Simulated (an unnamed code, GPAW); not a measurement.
# Second-order optical response of InGaSe2 (model structure)

Wanted: χ(2) of InGaSe2 (model structure) below and across the gap. The structure is a model built here, which may or may not match a known phase. The cell is first relaxed with the unnamed code.

Method: DFT, revPBE, plane-wave PAW (GPAW data sets), scalar-relativistic, independent-particle second-harmonic generation, in GPAW 26.7.0.

Report form: the programs' logs are mostly left out.

## Step 1: The structure

The cell holds 4 atoms: 1 In, 2 Se and 1 Ga. Cell: a = 3.915 Å, b = 3.915 Å, c = 33.643 Å, α = 90.0°, β = 90.0°, γ = 60.0°. The Ga of the upper face replaced by In in a single layer of GaSe. Vacuum lies along c. The height across the vacuum is the one that the program set for its solve, not the one typed.

## Step 2: Relaxation

Spectra hang on bond lengths, so the cell is first brought to its minimum.

This step: DFT, revPBE, plane-wave PAW, default files, scalar-relativistic, relaxation (unnamed code).

input.yaml

```yaml
crystal:
  lattice:
    - [3.9145426182, 0.0, 0.0]
    - [1.9572713091, 3.3900933516, 0.0]
    - [0.0, 0.0, 20.74487116]
  atoms:
    - { symbol: In, position: [0.0, 0.0, 0.56086534] }
    - { symbol: Se, position: [0.6666666667, 0.6666666667, 0.61861566] }
    - { symbol: Se, position: [0.6666666667, 0.6666666667, 0.38138434] }
    - { symbol: Ga, position: [0.0, 0.0, 0.43908341] }
  periodic: [true, true, false]
kpoints:
  mp_grid: { grid: [7, 7, 1] }
scf:
  occupations: { method: fermi_dirac, width: 0.05 }
hamiltonian:
  xc: revpbe
output:
  forces: true
  stress: true
relax:
  f_tol: 0.02
  max_steps: 50
  cell: {}
```

On the command line:

```console
$ dft run input.yaml --threads 1 --pin off --max-ram 4096MiB --backend cpu --events-out ev --progress --plain --runs-dir out
```

Elapsed: 69 s, on 1 thread of Arm Neoverse V1, shared host; peak memory 0.58 GiB.

With the open boundary the program solves in a cell lengthened to 33.6 Å along the normal; volumes below are of that cell.

Step by step:

| step | energy less that of the first step (eV) | largest force component (eV/Å) | volume (Å³) |
| --- | --- | --- | --- |
| 1 | 0.0000 | 1.4030 | 446.46 |
| 2 | -0.1863 | 0.5718 | 453.92 |
| 3 | -0.2135 | 0.0749 | 458.30 |
| 4 | -0.2152 | 0.0214 | 461.34 |
| 5 | -0.2154 | 0.0072 | 463.20 |
| 6* | -0.2162 | 0.0071 | 463.20 |

Relaxation steps marked * repeat the geometry before them on a plane-wave basis chosen anew for their cell, so energy and pressure can jump there.

The run keeps the 6 symmetry operations that it works with, so distortions that break them were not tested.

```csv
cell as run,before,after,change
a (Å),3.915,3.987,+1.9 %
b (Å),3.915,3.987,+1.9 %
```

The atoms that moved most (Å, along periodic axes as changes of fractional coordinates times the final cell, across vacuum about the mean position):

```csv
atom,dx,dy,dz,length
Se2,0.000,0.000,0.161,0.161
Ga4,0.000,0.000,-0.128,0.128
Se3,0.000,0.000,-0.053,0.053
In1,0.000,0.000,0.020,0.020
```

The relaxed structure:

```cif
data_structure
_symmetry_space_group_name_H-M 'P 1'
_symmetry_Int_Tables_number 1
_cell_length_a 3.9873
_cell_length_b 3.9873
_cell_length_c 33.6427
_cell_angle_alpha 90.000
_cell_angle_beta 90.000
_cell_angle_gamma 60.000
_cell_volume 463.20
loop_
_atom_site_label
_atom_site_type_symbol
_atom_site_fract_x
_atom_site_fract_y
_atom_site_fract_z
_atom_site_occupancy
In1 In 0.00000 0.00000 0.34643 1
Se2 Se 0.66667 0.66667 0.38625 1
Se3 Se 0.66667 0.66667 0.23359 1
Ga4 Ga 0.00000 0.00000 0.26694 1
```

The relaxation ends with a largest force component of 0.0071 eV/Å.

## Step 3: Ground state

The self-consistent density comes first; it also tells whether there is a gap, which decides the occupations and the need for a Drude term.

This step: DFT, revPBE, plane-wave PAW (GPAW data sets), scalar-relativistic, ground state (GPAW 26.7.0).

The cell differs from the one that the last finished run ended in (c 33.643 → 20.745 Å).

gs.py

```python
from ase import Atoms
from ase.dft.bandgap import bandgap
from gpaw import GPAW, PW, FermiDirac

atoms = Atoms(['In', 'Se', 'Se', 'Ga'],
              cell=[[3.987257418903, -0.000000000029, 0.000000000000],
                    [1.993628709476, 3.453066216183, 0.000000000000],
                    [0.000000000000, 0.000000000000, 20.744871160000]],
              scaled_positions=[[0.000000000000, 0.000000000000, 0.559211514800],
                                [0.666666666667, 0.666666666667, 0.623790443300],
                                [0.666666666667, 0.666666666667, 0.376209556700],
                                [0.000000000000, 0.000000000000, 0.430298862300]],
              pbc=[True, True, False])
atoms.calc = GPAW(mode=PW(500), xc='revPBE', kpts={'size': (7, 7, 1), 'gamma': True},
                  occupations=FermiDirac(0.05), maxiter=150, txt='gs.txt')
print('energy (eV)', atoms.get_potential_energy())
print('Fermi level (eV)', atoms.calc.get_fermi_level())
print('valence electrons', atoms.calc.get_number_of_electrons())
print('gap (eV)', bandgap(atoms.calc, output=None)[0])
print('direct gap (eV)', bandgap(atoms.calc, direct=True, output=None)[0])
atoms.calc.write('gs.gpw')
```

On the command line:

```console
$ OMP_NUM_THREADS=1 python gs.py
```

This step gave:

```
energy                 : -13.79 eV
Fermi energy           : -1.387 eV
gap on the k-mesh      : 1.294 eV
direct gap on the mesh : 1.378 eV
electrons              : 28
```

There is a gap, 1.29 eV on this mesh (points off the mesh can give less).

## Step 4: Momentum matrix elements

Second-order sums need momentum matrix elements between all pairs of bands on a mesh that isn't folded by the point group.

This step: DFT, revPBE, plane-wave PAW (GPAW data sets), scalar-relativistic, bands at fixed density, momentum matrix elements (GPAW 26.7.0).

nlo.py

```python
from ase.dft.bandgap import bandgap
from gpaw import GPAW, FermiDirac
from gpaw.nlopt.matrixel import make_nlodata

calc = GPAW('gs.gpw').fixed_density(kpts={'size': (18, 18, 1), 'gamma': True}, nbands=36, convergence={'bands': 30},
                                    occupations=FermiDirac(0.001), symmetry={'point_group': False, 'time_reversal': True}, txt='nlo.txt')
print('gap (eV)', bandgap(calc, output=None)[0])
print('direct gap (eV)', bandgap(calc, direct=True, output=None)[0])
print('top band over the Fermi level (eV)', min(calc.get_eigenvalues(kpt=k)[29] for k in range(len(calc.get_ibz_k_points()))) - calc.get_fermi_level())
calc.write('nlo.gpw', mode='all')
make_nlodata('nlo.gpw', ni=0, nf=30).write('mml.npz')
```

On the command line:

```console
$ OMP_NUM_THREADS=1 python nlo.py
```

## Step 5: Second-harmonic generation

χ(2) couples two photons to one and vanishes in a crystal with a centre of inversion.

This step: DFT, revPBE, plane-wave PAW (GPAW data sets), scalar-relativistic, independent-particle second-harmonic generation (GPAW 26.7.0).

shg.py

```python
import numpy as np
from gpaw.mpi import world
from gpaw.nlopt.basic import NLOData
from gpaw.nlopt.shg import get_shg

nlodata = NLOData.load('mml.npz', comm=world)
w = np.linspace(0.05, 6, 121)
for pol in ['xxy', 'xxz', 'zxx', 'zzz']:
    x = get_shg(nlodata, freqs=w, eta=0.1, pol=pol, eshift=1.0, gauge='lg', out_name=f'shg_{pol}.npy')
    np.savetxt(f'shg_{pol}.txt', np.c_[w, x[1].real * 1e12, x[1].imag * 1e12], fmt='%.5g', header='eV, Re and Im chi(2) in pm/V')
```

On the command line:

```console
$ OMP_NUM_THREADS=1 python shg.py
```

This step gave:

| Quantity | Value |
| --- | --- |
| largest chi(2) component at low energy | 55.50 nm pm/V |
| largest chi(2) at a resonance | 420.9 nm pm/V |

The |χ(2)(−2ω;ω,ω)| by pump photon energy; values in nm pm/V:

| pump photon energy (eV) | xxy | xxz | zxx | zzz |
| --- | --- | --- | --- | --- |
| 0.5 | 60.4 | 5.05 | 2.35 | 18.8 |
| 1.0 | 81.9 | 3.57 | 7.99 | 40.1 |
| 1.5 | 138 | 86.5 | 90.0 | 91.2 |
| 2.0 | 188 | 89.6 | 100 | 207 |
| 2.5 | 376 | 138 | 123 | 88.6 |
| 3.0 | 417 | 56.4 | 68.5 | 379 |
| 3.5 | 215 | 56.2 | 104 | 109 |
| 4.0 | 85.0 | 24.6 | 18.6 | 141 |
| 4.5 | 140 | 17.6 | 73.2 | 38.6 |
| 5.0 | 149 | 75.4 | 216 | 60.2 |
| 5.5 | 69.1 | 16.4 | 32.1 | 24.0 |
| 6.0 | 31.6 | 5.14 | 17.0 | 11.2 |

## Step 6: Shift current

Without inversion, absorption moves charge within the cell, which gives a direct current under uniform light.

This step: DFT, revPBE, plane-wave PAW (GPAW data sets), scalar-relativistic, independent-particle shift current (GPAW 26.7.0).

shift.py

```python
import numpy as np
from ase.units import Ha
from gpaw.mpi import world
from gpaw.nlopt.basic import NLOData
from gpaw.nlopt.shift import get_shift

nlodata = NLOData.load('mml.npz', comm=world)
w = np.linspace(0.0, 8, 121)
for pol in ['xxy', 'xxz', 'zxx', 'zzz']:
    x = get_shift(nlodata, freqs=w, eta=0.1, pol=pol, eshift=1.0 / Ha, Etol=0.01, out_name=f'shift_{pol}.npy')
    np.savetxt(f'shift_{pol}.txt', np.c_[w, x[1].real * 1e6], fmt='%.5g', header='eV, sigma in uA/V^2')
```

On the command line:

```console
$ OMP_NUM_THREADS=1 python shift.py
```

Read-outs, printed or worked out from the files:

```
largest shift conductivity in size : 32.48 nm uA/V²
```

The shift-current conductivity by photon energy; values in nm uA/V²:

```
photon energy (eV)     xxy     xxz      zxx      zzz
               0.0       0       0        0        0
               0.5  0.0402  0.0157  -0.0153  -0.0281
               1.0  0.0877  0.0328  -0.0354  -0.0655
               1.5   0.155  0.0500  -0.0714   -0.134
               2.0   0.279  0.0196   -0.172   -0.343
               2.5   0.862   -1.64    -1.34    -3.40
               3.0    3.04    1.51    -4.21    -4.52
               3.5    8.86    2.81    0.614    -12.1
               4.0    11.4    6.75    0.207    -9.04
               4.5    19.0    4.03    -3.72     5.85
               5.0    5.65    13.6    -13.3     1.58
               5.5    18.0    7.72   -0.664    -1.01
               6.0    32.5    26.3    -1.94    -5.01
               6.5    16.0    16.8     1.62    -15.7
               7.0    20.3   -9.21    -13.4    -5.48
               7.5    12.8   -4.39    -1.98    -4.84
               8.0   0.493   -6.77     1.41    0.446
```

## Step 7: Summary of results

```yaml
largest_chi_2_component_at_low_energy_second_harmonic_generation_xxy_scissors_1_ev: 55.5 nm pm/V
largest_shift_conductivity_in_size_shift_current_scissors_1_ev: 32.5 nm uA/V²
```

What this shows: The largest component at low energy is 55.5 nm pm/V with a scissors shift of 1 eV; the highest resonance of the components run reaches 421 nm pm/V on the program's fine grid, a height that hangs on mesh and broadening. Heights and fine structure depend on the k-mesh and the broadening typed. These are independent-particle sums without local fields or excitons; the scissors shift is typed, and χ(2) falls as the gap grows. The scripts print values over the cell's volume; the tables give them times the cell height, 2.07 nm.

[Machine, clock and banner lines and Python warnings are left out of the logs.]

[Logs are printed without paths, hosts, clocks, repeated set-up lines and the standing remarks that a program may print on its own settings, such as how far it seeks lower states.]

[Hosts, paths, dates, database ids (printed as entryN), source tags and the programs' standing remarks are cut or masked in the printed files.]
